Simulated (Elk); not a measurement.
# MgTe (Fm-3m): optical spectra by all-electron TDDFT kernels and BSE

Wanted: ε₂ and ε(0) of MgTe (Fm-3m) at five levels, with cost.

Method: LDA with a scissors shift, linear response and BSE, all-electron APW+lo, in Elk 11.2.3 (patched build).

## Step 1: Starting point

Symmetry: Fm-3m, No. 225, cubic system. Conventional cell: a = 5.945 Å, b = 5.945 Å, c = 5.945 Å, α = 90.00°, β = 90.00°, γ = 90.00°. Nearest to Mg lie 6 Te at 2.97 Å. Nearest to Te lie 6 Mg at 2.97 Å. Farther neighbours and most contacts between anions are not listed.

Structure file:

```cif
data_structure
_symmetry_space_group_name_H-M 'Fm-3m'
_symmetry_Int_Tables_number 225
_cell_length_a 5.9448
_cell_length_b 5.9448
_cell_length_c 5.9448
_cell_angle_alpha 90.000
_cell_angle_beta 90.000
_cell_angle_gamma 90.000
_cell_volume 210.09
loop_
_atom_site_label
_atom_site_type_symbol
_atom_site_symmetry_multiplicity
_atom_site_Wyckoff_symbol
_atom_site_fract_x
_atom_site_fract_y
_atom_site_fract_z
_atom_site_occupancy
Mg1 Mg 4 a 0.00000 0.00000 0.00000 1
Te1 Te 4 b 0.50000 0.00000 0.00000 1
```

The cell and positions are those that the Materials Project relaxed with its own functionals (PBE, PBE+U or r2SCAN), kept fixed. This is not the form that MgTe usually takes at ambient conditions. Spin-orbit coupling is left out unless a step names it.

## Step 2: Ground state

The input, elk.in:

```
tasks
  0

xctype
  3

rgkmax
  8.5

gmaxvr
  18.0

lmaxapw
  10

lmaxo
  8

nxlo
  2

lorbcnd
  .true.

autolinengy
  .true.

tshift
  .false.

ngridk
  6 6 6

swidth
  0.0005

maxscl
  80

sppath
  './'

avec
  -0.0000000000 5.6170128999 5.6170128999
  5.6170128999 0.0000000000 5.6170128999
  5.6170128999 5.6170128999 0.0000000000

atoms
  2
  'Mg.in'
  1
  0.0000000000 0.0000000000 0.0000000000
  'Te.in'
  1
  0.5000000000 0.5000000000 0.5000000000
```

The run is started by

```
OMP_NUM_THREADS=4 elk > log
```

Numbers of over 12 decimals in the logs are rounded to 6 here.

What it wrote:

```text
┌─────────────────────────┐
│ Elk code version 11.2.3 │
└─────────────────────────┘

All units are atomic (Hartree, Bohr, etc.)

┌─────────────────────────────────────────────────┐
│ Ground-state run starting from atomic densities │
└─────────────────────────────────────────────────┘

Lattice vectors :
  -0.000000000       5.617012900       5.617012900
   5.617012900       0.000000000       5.617012900
   5.617012900       5.617012900       0.000000000

Reciprocal lattice vectors :
 -0.5592995262      0.5592995262      0.5592995262
  0.5592995262     -0.5592995262      0.5592995262
  0.5592995262      0.5592995262     -0.5592995262

Unit cell volume      :    354.4428822
Brillouin zone volume :   0.6998312729

Muffin-tin inner radius fraction :   0.1000000000E-01

Nuclei treated as point charges

Species : 1 (Mg)
 parameters loaded from : Mg.in
 name : magnesium
 nuclear charge    :   -12.00000000
 electronic charge :    12.00000000
 atomic mass :    44305.30466
 muffin-tin radius :    2.200000000
 number of radial points in muffin-tin :    397
 inner part over the whole radius :   0.9753128076E-02
 number on inner part of muffin-tin    :    276
 approximate nuclear radius :   0.5710277704E-04
 number of mesh points to nuclear radius :    121
 atomic positions (lattice), magnetic fields (Cartesian) :
  1 :   0.00000000  0.00000000  0.00000000    0.00000000  0.00000000  0.00000000

Species : 2 (Te)
 parameters loaded from : Te.in
 name : tellurium
 nuclear charge    :   -52.00000000
 electronic charge :    52.00000000
 atomic mass :    232600.5708
 muffin-tin radius :    2.600000000
 number of radial points in muffin-tin :    597
 inner part over the whole radius :   0.9992174838E-02
 number on inner part of muffin-tin    :    426
 approximate nuclear radius :   0.8944870508E-04
 number of mesh points to nuclear radius :    215
 atomic positions (lattice), magnetic fields (Cartesian) :
  1 :   0.50000000  0.50000000  0.50000000    0.00000000  0.00000000  0.00000000

Total number of atoms per unit cell :    2
Total muffin-tin volume :    118.2244147
 ratio of muffin-tin to unit cell volume :   0.3335499757

Spin treatment :
 spin-unpolarised

Number of Bravais lattice symmetries :   48
Number of crystal symmetries         :   48
Crystal has inversion symmetry
Real symmetric eigensolver will be used

k-point grid :      6     6     6
k-point offset :    0.000000000       0.000000000       0.000000000
k-point set is reduced with full crystal symmetry group
Total number of k-points :       16

Muffin-tin radius times maximum |G+k| :    8.500000000
 using average radius
Maximum |G+k| for APW functions       :    3.541666667
Maximum (1/2)|G+k|²                   :    6.271701389
Maximum |G| for potential and density :    18.00000000
Constant for pseudocharge density :   12
 order of it for each species :   19  19
[...]
sum of occupied eigenvalues :     -4236.1839280138
 electron kinetic            :      7379.2327573140
 core electron kinetic       :      7145.0235950258
 Coulomb                     :     -14184.325673645
 Coulomb potential           :     -11361.282205191
 nuclear-nuclear             :     -641.69666708545
 electron-nuclear            :     -15733.593589791
 Hartree                     :      2190.9645832316
 Madelung                    :     -8503.6845710490
 xc potential                :     -254.13448013658
 exchange                    :     -180.24705157666
 correlation                 :     -5.904478
 electron entropic           :    -0.10217648644652E-11
 total energy                :     -6991.2444458613

Difference between fixed linearisation and Fermi energies (dlefe) :  -0.1575367660

Density of states at Fermi energy :   0.1998977594E-06
 (states/Hartree/unit cell)

Estimated indirect band gap :   0.3412055458E-01
 from k-point 1 to k-point 13
Estimated direct band gap   :   0.8637944373E-01
 at k-point 1

Charges :
 core                        :    38.00000000
 valence                     :    26.00000000
 interstitial                :    3.397090562
 muffin-tins (core leakage)
  species : 1 (Mg)
   atom 1                    :    10.35016368     ( -0.1573064649E-05)
  species : 2 (Te)
   atom 1                    :    50.25274576     (  0.4136620432E-03)
 total in muffin-tins        :    60.60290944
 total calculated charge     :    63.99958261
 total charge                :    64.00000000
 error                       :   0.4173897229E-03

[... loops left out ...]

┌──────────────────┐
│ Loop number : 15 │
└──────────────────┘

Energies :
 Fermi                       :     0.171727
 sum of occupied eigenvalues :     -4230.0481060747
 electron kinetic            :      7379.5173821577
 core electron kinetic       :      7145.2869664907
 Coulomb                     :     -14184.265317196
 Coulomb potential           :     -11362.796276464
 nuclear-nuclear             :     -641.69666708545
 electron-nuclear            :     -15732.048676469
 Hartree                     :      2189.4800263582
 Madelung                    :     -8502.8671789643
 xc potential                :     -246.76921176853
 exchange                    :     -180.22830849551
 correlation                 :     -5.902902
 electron entropic           :    -0.86250750415340E-09
 total energy                :     -6990.8791459801

Difference between fixed linearisation and Fermi energies (dlefe) :  -0.1576928118

Density of states at Fermi energy :   0.2459948905E-03
 (states/Hartree/unit cell)

Estimated indirect band gap :   0.1302113509E-01
 from k-point 1 to k-point 13
Estimated direct band gap   :   0.7361753953E-01
 at k-point 1

Charges :
 core                        :    38.00000000
 valence                     :    26.00000000
 interstitial                :    3.487229317
 muffin-tins (core leakage)
  species : 1 (Mg)
   atom 1                    :    10.40461056     ( -0.1573064653E-05)
  species : 2 (Te)
   atom 1                    :    50.10816013     (  0.4074567935E-03)
 total in muffin-tins        :    60.51277068
 total calculated charge     :    63.99958898
 total charge                :    64.00000000
 error                       :   0.4110196597E-03

┌──────────────────────────────┐
│ Self-consistent loop stopped │
└──────────────────────────────┘

Warning : core states of species 2 leak from the muffin-tin :   0.4074567935E-03

Wrote STATE.OUT
```

Run time: 6.9 s. Hardware: 4 threads of Arm Neoverse V2, shared host; peak memory 0.17 GiB.

Gap 0.35 eV, least direct gap 2.00 eV on this mesh.

## Step 3: TB09 potential

The TB09 potential is fitted to give wider gaps than a GGA at the cost of a density functional; the difference of the two least direct gaps sets the scissors shift.

elk.in: that of step 2 with these lines changed.

```diff
@@ -4,3 +4,3 @@
 xctype
-  3
+  100 208 12
 
@@ -18,9 +18,3 @@
 
-nxlo
-  2
-
 lorbcnd
-  .true.
-
-autolinengy
   .true.
@@ -37,3 +31,12 @@
 maxscl
-  80
+  35
+
+mixtype
+  3
+
+epspot
+  1.e-5
+
+epsengy
+  1.0
```

The run is started by

```
OMP_NUM_THREADS=4 elk > log
```

What it wrote:

```text
┌─────────────────────────┐
│ Elk code version 11.2.3 │
└─────────────────────────┘

All units are atomic (Hartree, Bohr, etc.)

┌─────────────────────────────────────────────────┐
│ Ground-state run starting from atomic densities │
└─────────────────────────────────────────────────┘

Lattice vectors :
  -0.000000000       5.617012900       5.617012900
   5.617012900       0.000000000       5.617012900
   5.617012900       5.617012900       0.000000000

Reciprocal lattice vectors :
 -0.5592995262      0.5592995262      0.5592995262
[...]
muffin-tins (core leakage)
  species : 1 (Mg)
   atom 1                    :    10.33250043     ( -0.9828258696E-07)
  species : 2 (Te)
   atom 1                    :    50.18589237     (  0.3918138868E-03)
 total in muffin-tins        :    60.51839280
 total calculated charge     :    63.99960208
 total charge                :    64.00000000
 error                       :   0.3979223739E-03

Tran-Blaha '09 constant c :    1.161918110

┌──────────────────────────────┐
│ Self-consistent loop stopped │
└──────────────────────────────┘

Warning : core states of species 2 leak from the muffin-tin :   0.3918138868E-03

Wrote STATE.OUT
[key lines of the parts left out:]
total energy                :     -6804.4688953159
```

It took 41 s on 4 threads; peak memory 0.22 GiB.

Gap 1.23 eV, least direct gap 2.96 eV on this mesh. The potential's own target was not met, but the gap had settled. The shift taken is 0.958 eV.

## Step 4: Shifted mesh for spectra

Spectra converge faster on a mesh shifted off the symmetry points, so the states are solved again there.

elk.in: that of step 3 with these lines changed.

```diff
@@ -4,3 +4,3 @@
 xctype
-  100 208 12
+  3
 
@@ -18,3 +18,9 @@
 
+nxlo
+  2
+
 lorbcnd
+  .true.
+
+autolinengy
   .true.
@@ -25,3 +31,3 @@
 ngridk
-  6 6 6
+  4 4 4
 
@@ -31,12 +37,9 @@
 maxscl
-  35
+  80
 
-mixtype
-  3
+vkloff
+  0.05 0.15 0.25
 
-epspot
-  1.e-5
-
-epsengy
-  1.0
+nempty
+  10
```

The run is started by

```
OMP_NUM_THREADS=4 elk > log
```

What it wrote:

```text
┌─────────────────────────┐
│ Elk code version 11.2.3 │
└─────────────────────────┘

All units are atomic (Hartree, Bohr, etc.)

┌─────────────────────────────────────────────────┐
│ Ground-state run starting from atomic densities │
└─────────────────────────────────────────────────┘

Lattice vectors :
  -0.000000000       5.617012900       5.617012900
   5.617012900       0.000000000       5.617012900
   5.617012900       5.617012900       0.000000000

Reciprocal lattice vectors :
 -0.5592995262      0.5592995262      0.5592995262
[...]
interstitial                :    3.482663093
 muffin-tins (core leakage)
  species : 1 (Mg)
   atom 1                    :    10.40242023     ( -0.1573064651E-05)
  species : 2 (Te)
   atom 1                    :    50.11491668     (  0.4077188744E-03)
 total in muffin-tins        :    60.51733691
 total calculated charge     :    63.99958897
 total charge                :    64.00000000
 error                       :   0.4110260145E-03

┌──────────────────────────────┐
│ Self-consistent loop stopped │
└──────────────────────────────┘

Warning : core states of species 2 leak from the muffin-tin :   0.4077188744E-03

Wrote STATE.OUT
[key lines of the parts left out:]
total energy                :     -6990.8774213647
```

Wall time 18 s (4 threads); peak memory 0.18 GiB.

Gap 0.47 eV, least direct gap 2.24 eV on this mesh.

## Step 5: Independent particles

The simplest spectrum: a sum over transitions, no local fields.

elk.in: that of step 4 with these lines changed.

```diff
@@ -1,3 +1,4 @@
 tasks
-  0
+  120
+  121
 
@@ -33,8 +34,2 @@
 
-swidth
-  0.0005
-
-maxscl
-  80
-
 vkloff
@@ -44,2 +39,20 @@
   10
+
+swidth
+  0.00551
+
+scissor
+  0.03520
+
+gmaxrf
+  2.5
+
+wplot
+  239 100 0
+  0.0 0.4396
+
+optcomp
+  1 1
+  2 2
+  3 3
```

The run is started by

```
OMP_NUM_THREADS=4 elk > log
```

What it wrote:

```text
┌─────────────────────────────────┐
│ Elk code version 11.2.3 started │
└─────────────────────────────────┘

┌────────────────────┐
│ Current task : 120 │
└────────────────────┘

Info(genpmat): 1 of 64 k-points
Info(genpmat): 3 of 64 k-points
[... further progress lines ...]

Info(writepmat):
 momentum matrix elements written to file PMAT.OUT

┌────────────────────┐
│ Current task : 121 │
└────────────────────┘
Info(dielectric): 1 of 64 k-points
Info(dielectric): 2 of 64 k-points
[... further progress lines ...]

Info(dielectric):
 dielectric tensor written to EPSILON_ij.OUT
 optical conductivity written to SIGMA_ij.OUT
 for components
  i = 1, j = 1
  i = 2, j = 2
  i = 3, j = 3

┌──────────────────┐
│ Elk code stopped │
└──────────────────┘
```

Run time: 1.6 s. Hardware: 4 threads; peak memory 0.14 GiB; 4.8 s of CPU time.

ε(0) = 10.15, tallest peak 38.8 at 4.65 eV.

## Step 6: RPA with local fields

Local fields come in through the Hartree kernel.

elk.in: that of step 5 with these lines changed.

```diff
@@ -1,4 +1,3 @@
 tasks
-  120
-  121
+  320
 
@@ -47,3 +46,3 @@
 gmaxrf
-  2.5
+  1.5
 
@@ -57,2 +56,5 @@
   3 3
+
+fxctype
+  1
```

The run is started by

```
OMP_NUM_THREADS=4 elk > log
```

What it wrote:

```text
┌─────────────────────────────────┐
│ Elk code version 11.2.3 started │
└─────────────────────────────────┘

┌────────────────────┐
│ Current task : 320 │
└────────────────────┘
Info(tddftlr): 1 of 64 k-points
Info(tddftlr): 2 of 64 k-points
[... further progress lines ...]

Info(tddftlr):
 Dielectric tensor written to EPSILON_TDDFT_ij.OUT
 Inverse written to EPSINV_TDDFT_ij.OUT
 Macroscopic part written to EPSM_TDDFT_ij.OUT
 for components
  i = 1, j = 1
  i = 2, j = 2
  i = 3, j = 3

 Faraday angle parameters Δδ and Δβ written to FARADAY.OUT
 MOKE Kerr angle written to KERR_TDDFT.OUT
 Magnetic linear dichroism (MLD) spectrum written to MLD.OUT

 Note that the q-vector is zero and therefore the head of the
 tensor is a 3 × 3 matrix and the wings are 3 × ngrf matrices

┌──────────────────┐
│ Elk code stopped │
└──────────────────┘
```

Run time: 4.4 s. Hardware: 4 threads; peak memory 0.14 GiB; 16 s of CPU time.

ε(0) = 9.06, tallest peak 35.1 at 4.70 eV.

## Step 7: Bootstrap kernel

The bootstrap kernel is long-ranged and tied to the screening, and can bind an exciton.

elk.in: that of step 6 with these lines changed.

```diff
@@ -58,3 +58,3 @@
 fxctype
-  1
+  210
```

The run is started by

```
OMP_NUM_THREADS=4 elk > log
```

What it wrote:

```text
┌─────────────────────────────────┐
│ Elk code version 11.2.3 started │
└─────────────────────────────────┘

┌────────────────────┐
│ Current task : 320 │
└────────────────────┘
Info(tddftlr): 1 of 64 k-points
Info(tddftlr): 2 of 64 k-points
[... further progress lines ...]
Info(tddftlr): done 10 bootstrap iterations
 head of matrix v⁻¹⸍² f_xc v⁻¹⸍² :   0.8837580816E-01
  multiplied by -4π gives α :   -1.110563159

Info(tddftlr):
 Dielectric tensor written to EPSILON_TDDFT_ij.OUT
 Inverse written to EPSINV_TDDFT_ij.OUT
 Macroscopic part written to EPSM_TDDFT_ij.OUT
 for components
  i = 1, j = 1
  i = 2, j = 2
  i = 3, j = 3

 Faraday angle parameters Δδ and Δβ written to FARADAY.OUT
 MOKE Kerr angle written to KERR_TDDFT.OUT
 Magnetic linear dichroism (MLD) spectrum written to MLD.OUT

 Note that the q-vector is zero and therefore the head of the
 tensor is a 3 × 3 matrix and the wings are 3 × ngrf matrices

┌──────────────────┐
│ Elk code stopped │
└──────────────────┘
```

The job ended after 4.4 s (4 threads; peak memory 0.14 GiB).

ε(0) = 9.77, tallest peak 37.8 at 4.55 eV.

## Step 8: Adiabatic LDA kernel

A local kernel lacks the 1/q² term that binds excitons in a solid.

elk.in: that of step 7 with these lines changed.

```diff
@@ -58,3 +58,3 @@
 fxctype
-  210
+  3
```

The run is started by

```
OMP_NUM_THREADS=4 elk > log
```

What it wrote:

```text
┌─────────────────────────────────┐
│ Elk code version 11.2.3 started │
└─────────────────────────────────┘

┌────────────────────┐
│ Current task : 320 │
└────────────────────┘
Info(tddftlr): 1 of 64 k-points
Info(tddftlr): 2 of 64 k-points
[... further progress lines ...]

Info(tddftlr):
 Dielectric tensor written to EPSILON_TDDFT_ij.OUT
 Inverse written to EPSINV_TDDFT_ij.OUT
 Macroscopic part written to EPSM_TDDFT_ij.OUT
 for components
  i = 1, j = 1
  i = 2, j = 2
  i = 3, j = 3

 Faraday angle parameters Δδ and Δβ written to FARADAY.OUT
 MOKE Kerr angle written to KERR_TDDFT.OUT
 Magnetic linear dichroism (MLD) spectrum written to MLD.OUT

 Note that the q-vector is zero and therefore the head of the
 tensor is a 3 × 3 matrix and the wings are 3 × ngrf matrices

┌──────────────────┐
│ Elk code stopped │
└──────────────────┘
```

Elapsed: 6.1 s, on 4 threads; peak memory 0.14 GiB.

ε(0) = 9.26, tallest peak 35.5 at 4.70 eV.

## Step 9: Inverse dielectric matrix

The static inverse dielectric matrix screens the electron-hole attraction in the next steps.

elk.in: that of step 8 with these lines changed.

```diff
@@ -1,3 +1,3 @@
 tasks
-  320
+  180
 
@@ -46,3 +46,3 @@
 gmaxrf
-  1.5
+  2.5
 
@@ -56,5 +56,2 @@
   3 3
-
-fxctype
-  3
```

The run is started by

```
OMP_NUM_THREADS=4 elk > log
```

What it wrote:

```text
┌─────────────────────────────────┐
│ Elk code version 11.2.3 started │
└─────────────────────────────────┘

┌────────────────────┐
│ Current task : 180 │
└────────────────────┘

Info(epsinv): 1 of 8 q-points
Info(epsinv): 2 of 8 q-points
[... further progress lines ...]

Info(writeepsinv):
 inverse RPA dielectric function, ϵ⁻¹(G,G',q,w), written to EPSINV.OUT

┌──────────────────┐
│ Elk code stopped │
└──────────────────┘
```

The job ended after 65 s (4 threads; peak memory 0.15 GiB).

## Step 10: BSE

Light makes an electron and a hole together. The Bethe-Salpeter equation adds their screened attraction and their exchange, in a window of bands around the gap.

elk.in: that of step 9 with these lines changed.

```diff
@@ -1,3 +1,5 @@
 tasks
-  180
+  185
+  186
+  187
 
@@ -57,2 +59,8 @@
 
+nvbse
+  3
+
+ncbse
+  3
+
 sppath
```

The run is started by

```
OMP_NUM_THREADS=4 elk > log
```

What it wrote:

```text
┌─────────────────────────────────┐
│ Elk code version 11.2.3 started │
└─────────────────────────────────┘

┌────────────────────┐
│ Current task : 185 │
└────────────────────┘

Info(writehmlbse): setting up BSE Hamiltonian matrix
Info(hmlxbse): 1 of 64 k-points
Info(hmlxbse): 4 of 64 k-points
[... further progress lines ...]

Info(writehmlbse): BSE Hamiltonian matrix written to HMLBSE.OUT

┌────────────────────┐
│ Current task : 186 │
└────────────────────┘
Info(writeevbse): diagonalising the BSE Hamiltonian matrix

Info(writeevbse):
 BSE eigenvectors and eigenvalues written to EVBSE.OUT
 BSE eigenvalues written to EIGVAL_BSE.OUT

┌────────────────────┐
│ Current task : 187 │
└────────────────────┘

Info(dielectric_bse):
 dielectric tensor written to EPSILON_BSE_ij.OUT
 for components
  i = 1, j = 1
  i = 2, j = 2
  i = 3, j = 3

┌──────────────────┐
│ Elk code stopped │
└──────────────────┘
```

Elapsed: 38 s, on 4 threads; peak memory 0.16 GiB.

ε(0) = 10.83, tallest peak 40.8 at 4.20 eV; lowest state 2.934 eV.

The ε₂, BSE has structure finer than the step of the table below, so its rows give means over 0.25 eV, whole bins alone (the curve runs from 0 to 11.9 eV). Peaks (eV: height): 3.003: 19.7, 4.204: 40.8, 5.806: 11.8.

Broadening 0.15 eV; scissors 0.96 eV from TB09; shifted mesh; transition window only; mean of xx, yy and zz. Limits: finite bands, cutoff and mesh; coarse k mesh; exciton not shown settled in the k mesh. Table of ε₂, BSE by photon energy; means over each step:

| photon energy (eV) | ε₂, BSE |
| --- | --- |
| 0.25 | 0.0473 |
| 0.50 | 0.0974 |
| 0.75 | 0.154 |
| 1.00 | 0.220 |
| 1.25 | 0.304 |
| 1.50 | 0.417 |
| 1.75 | 0.580 |
| 2.00 | 0.842 |
| 2.25 | 1.33 |
| 2.50 | 2.52 |
| 2.75 | 7.18 |
| 3.00 | 17.7 |
| 3.25 | 12.9 |
| 3.50 | 9.05 |
| 3.75 | 19.7 |
| 4.00 | 33.9 |
| 4.25 | 36.4 |
| 4.50 | 19.3 |
| 4.75 | 11.3 |
| 5.00 | 7.34 |
| 5.25 | 5.96 |
| 5.50 | 7.53 |
| 5.75 | 10.9 |
| 6.00 | 9.66 |
| 6.25 | 6.96 |
| 6.50 | 6.62 |
| 6.75 | 5.94 |
| 7.00 | 4.88 |
| 7.25 | 3.38 |
| 7.50 | 2.69 |
| 7.75 | 2.26 |
| 8.00 | 1.97 |
| 8.25 | 1.82 |
| 8.50 | 1.58 |
| 8.75 | 1.49 |
| 9.00 | 1.52 |
| 9.25 | 1.36 |
| 9.50 | 1.06 |
| 9.75 | 0.906 |
| 10.00 | 0.808 |
| 10.25 | 0.612 |
| 10.50 | 0.387 |
| 10.75 | 0.292 |
| 11.00 | 0.298 |
| 11.25 | 0.197 |
| 11.50 | 0.143 |
| 11.75 | 0.148 |

[end of part 1 of 2]

[Paths, hosts, dates, memory and timing lines, banners, echoed tables and standing remarks are left out of the program output.]

[Logs are printed without paths, hosts, clocks, repeated set-up lines and the standing remarks that a program may print on its own settings, such as how far it seeks lower states.]

[Runs of the session that timed out or met a known fault of the program may be left out.]

[Hosts, paths, dates, database ids (printed as entryN), source tags and the programs' standing remarks are cut or masked in the printed files.]
